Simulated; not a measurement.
# Bands by layer and vacuum level of the (100) face of LiPb (slab Li4Pb3), part 2 of 2

Aim: the bands that angle-resolved photoemission would see on the (100) face of LiPb (slab Li4Pb3), and the vacuum level.

DFT, PBEsol, plane-wave PAW, default files, scalar-relativistic (the session's first sound run).

So far, work function, upper face (eV): step 2 (relaxation, PBEsol) 2.9; step 3 (bands by layer, PBEsol) 2.84; step 4 (with spin–orbit coupling, PBEsol spin-orbit) 2.73.

**5. With LDA**

This step: DFT, LDA, plane-wave PAW, default files, scalar-relativistic.

The run is repeated with LDA on the same cell, to see how much the levels hang on the functional.

input.yaml reads:

```yaml
crystal:
  lattice:
    - [3.5418427564, 0.0, 0.0]
    - [0.0, 3.5418427564, 0.0]
    - [0.0, 0.0, 23.6255282692]
  atoms:
    - { symbol: Li, position: [0.5, 0.5, 0.7112979864] }
    - { symbol: Pb, position: [1.0, 1.0, 0.6475630326] }
    - { symbol: Li, position: [0.5, 0.5, 0.574957959] }
    - { symbol: Pb, position: [1.0, 1.0, 0.5] }
    - { symbol: Li, position: [0.5, 0.5, 0.425042041] }
    - { symbol: Pb, position: [1.0, 1.0, 0.3524369674] }
    - { symbol: Li, position: [0.5, 0.5, 0.2887020136] }
kpoints:
  mp_grid: { grid: [10, 10, 1] }
scf:
  occupations: { method: fermi_dirac, width: 0.05 }
  n_extra_bands: 8
hamiltonian:
  xc: lda
  pseudopotentials: { kind: paw }
output:
  forces: true
  write_potential: true
  volumetric_format: []
  eigenstates:
    kpoints:
      - [0.5, 0.5, 0.0]
      - [0.475, 0.475, 0.0]
      - [0.45, 0.45, 0.0]
      - [0.425, 0.425, 0.0]
      - [0.4, 0.4, 0.0]
      - [0.375, 0.375, 0.0]
      # [... 40 more points ...]
      - [0.5, 0.42857143, 0.0]
      - [0.5, 0.46428571, 0.0]
    e_range: [-8.0, 4.0]
    unfold:
      supercell_matrix: [[1, 0, 0], [0, 1, 0], [0, 0, 1]]
      layers:
        axis: 3
        edges: [0.105818, 0.387563, 0.443782, 0.556218, 0.612437, 0.894182]
```

Command:

```
dft run input.yaml --threads 2 --pin off --max-ram 4096MiB --backend cpu --events-out ev --progress --plain --runs-dir out
```

It took 17 s on 2 threads of Arm Neoverse V1, shared host; peak memory 0.56 GiB.

This step gave:

* free energy: -35615.1593 eV
* energy at zero smearing: -35615.1486 eV
* smearing term TS: 0.02142 eV
* Fermi energy: 2.249 eV
* work function, upper face: 2.934 eV
* work function, lower face: 2.934 eV

A(k,E), total over k along the path and E. Zero: Fermi level.

Ten even steps from '_' (0.01 eV⁻¹) to '@' (6.08 eV⁻¹), each cell a mean:
```
@@@@**..__::..::::----####**==--::::::::..__..--******%%@@@@
++::__::..__::..::++****++++==--....::--==++++++==::..__::++
::::____..____::++++**--::----..::::____::------::..____::::
__....____::..--++%%==::..::====..____::..______::..::::..__
____....____==++**::__......::::__..::__________..::..______
..____....--==##++..__________----..______________==--____..
..::....==++**==..::::::::::::==--__________..::::..::--::..
__..==**==##**..________..______::::..::::::..______----::__
++++--++##==::::..______________::--::____________::------++
..::++****::____::::..______..::::==::________..::..::==--..
++++++--....::______..::::::..____::----::::::....::..--++++
++==..________::..______________..::++--::..::::::::------++
________________..::::......::::..__..--::::::------::..____
______________________......__________..--====--::__________
__________________________________________..________________
____________________________________________________________
____________________________________________________________
____________________________________________________________
::::____________________________________________________::::
::::::..____________________________________________..::::::
::::::::..______________________________________..::::::::::
..::::::::..____________________________..::::::..::::::::..
```
Columns: k along the path (Å⁻¹) from 0 to 3.03; rows upwards: E (eV) from -7.7 to 2.86.

Peaks of A(k,E) at the labelled points: for each region the eleven nearest the zero at most, each over 6 % of that point's highest, and the highest may be left out; weight and spread sum the levels within three half widths or 0.3 eV, so near peaks share levels. Peaks of the spectral function, the first 40 of 73 rows:

```
point  weight on  E (eV)  A (1/eV)  weight near the peak  rms spread of levels (eV)
    M      total   -7.22      3.31                     1                          0
    M      total    -6.7     3.386                     1                          0
    M      total   -6.08     3.303                     1                          0
    M      total   -2.62       6.6                     2                          0
    M      total    -2.1     6.632                     2                          0
    M      total   -1.16      6.49                     2                          0
    M      total    0.04     3.258                     1                          0
    M      total    1.86     3.597                     1                          0
    M      total    2.38     7.819                     3                      0.069
    M      total    2.72      7.35                     3                      0.107
    M        top   -7.22     0.615                 0.177                          0
    M        top    -6.7     1.371                 0.417                          0
    M        top   -6.08     0.869                  0.26                          0
    M        top   -2.62     1.417                 0.416                          0
    M        top    -2.1     2.642                 0.815                          0
    M        top   -1.16      1.55                 0.474                          0
    M        top    0.04     0.581                 0.175                          0
    M        top    1.86     1.163                 0.329                          0
    M        top    2.38     2.437                 0.832                      0.054
    M        top    2.72     1.792                 0.623                      0.093
    M     middle   -7.22      1.56                 0.489                          0
    M     middle   -6.08     1.375                 0.427                          0
    M     middle   -2.62     2.308                 0.722                          0
    M     middle    -2.1     0.219                  0.03                          0
    M     middle   -1.16       3.1                  0.97                          0
    M     middle    0.04     0.905                 0.277                          0
    M     middle    1.86     0.237                 0.043                          0
    M     middle     2.5     2.447                 1.199                      0.134
    M     middle    2.72     1.359                 0.946                      0.105
    Γ      total    -3.4     3.209                     1                          0
    Γ      total   -2.06     3.221                     1                          0
    Γ      total   -0.44     3.213                     1                          0
    Γ      total    0.98     3.285                     1                          0
    Γ      total    1.86     3.602                     1                          0
    Γ      total    2.34     6.845                     2                          0
    Γ      total    2.88     9.753                     3                      0.012
    Γ        top    -3.4     0.627                 0.194                          0
    Γ        top   -2.06     1.177                 0.367                          0
    Γ        top   -0.44     1.102                 0.343                          0
    Γ        top    0.98     1.351                 0.416                          0
```

The planar mean, electrostatic potential oscillates, so the rows of the table below give means over windows of 1.18 Å about each position, cut where the curve ends. Its maxima inside the range that stand out by 2 % of the span (Å: eV): 9.5: -0.693, 10.6: -0.565, 13.0: -0.565, 14.2: -0.693. Its minima: 8.3: -9.20, 10.0: -1.89, 11.8: -9.11, 13.6: -1.89, 15.4: -9.20.

From the Fermi level. The planar mean, electrostatic potential by z; means over each step:

```csv
z (Å),"planar mean, electrostatic potential (eV)"
0.59,2.93
1.77,2.93
2.95,2.93
4.13,2.86
5.31,2.35
6.49,-0.750
7.67,-5.71
8.85,-6.01
10.03,-1.29
11.21,-5.43
12.39,-5.62
13.57,-1.29
14.75,-5.83
15.93,-5.86
17.11,-0.829
18.29,2.32
19.47,2.86
20.65,2.93
21.83,2.93
23.01,2.93
```

Side by side:

```csv
quantity,this run,base run,difference
"work function, upper face (eV)",2.934,2.838,0.0960
"work function, lower face (eV)",2.934,2.838,0.0960
```

One result that differs is the work function, upper face, 2.93 eV against 2.84 eV.

**6. Outcome**

```json
{
 "work function": "2.84 eV",
 "states held at the top": "0.99 eV at Γ (41 % on each face); -2.09 eV at Γ (37 % on each face); -2.10 eV at M (41 % on each face); 2.29 eV at X (47 % on each face)"
}
```

**Reading.** The Fermi level of the (100) face of LiPb (slab Li4Pb3) lies 2.84 eV below the vacuum. 5 levels of weight over 0.3 between −3.0 and 2.7 eV at the labelled points keep to the outer layers (over 36 % in the top region, under 6 % in the middle), as surface states do (in so thin a slab a quantum-well level with a node in the middle can look the same); of these the nearest to the zero is at 0.99 eV (Γ), an empty state that only inverse or two-photon photoemission would see. At 21.2 eV the valence spectrum has its highest listed peaks within 10.8 eV at 0.4 eV (Pb 6p), 0.8 eV (Pb 6p), 2.1 eV (Pb 6p) and 8.6 eV (Pb 6s). At 1486.7 eV the valence spectrum has its highest listed peaks within 13 eV at 0.4 eV (Pb 6p), 0.8 eV (Pb 6p), 2.1 eV (Pb 6p) and 8.6 eV (Pb 6s), and the deeper Pb 5d line at 16.6 eV is higher still (without the spin–orbit splitting that a measurement shows). The shell named is the one with most of the intensity, cross sections included, not always the one with most states there. With spin-orbit coupling on, the work function moves from 2.84 to 2.73 eV. With LDA, the work function moves from 2.84 to 2.93 eV. Semilocal functionals put filled localised shells such as Pb 5d too near the top of the filled states. Small or evenly spaced maxima in the DOS and spectra can be ripples of the k-mesh or the slab's few quantum-well levels. The slab's own atoms span 10.0 Å, so bulk bands appear as a few quantum-well levels, and states of the two faces can mix.

[Logs are printed without paths, hosts, clocks, repeated set-up lines and the standing remarks that a program may print on its own settings, such as how far it seeks lower states.]

[Hosts, paths, dates, database ids (printed as entryN), source tags and the programs' standing remarks are cut or masked in the printed files.]

[Maps of the electrostatic potential energy from the program leave out the sawtooth potential of an applied field or a dipole correction, so their vacuum need not be flat; work functions include it.]
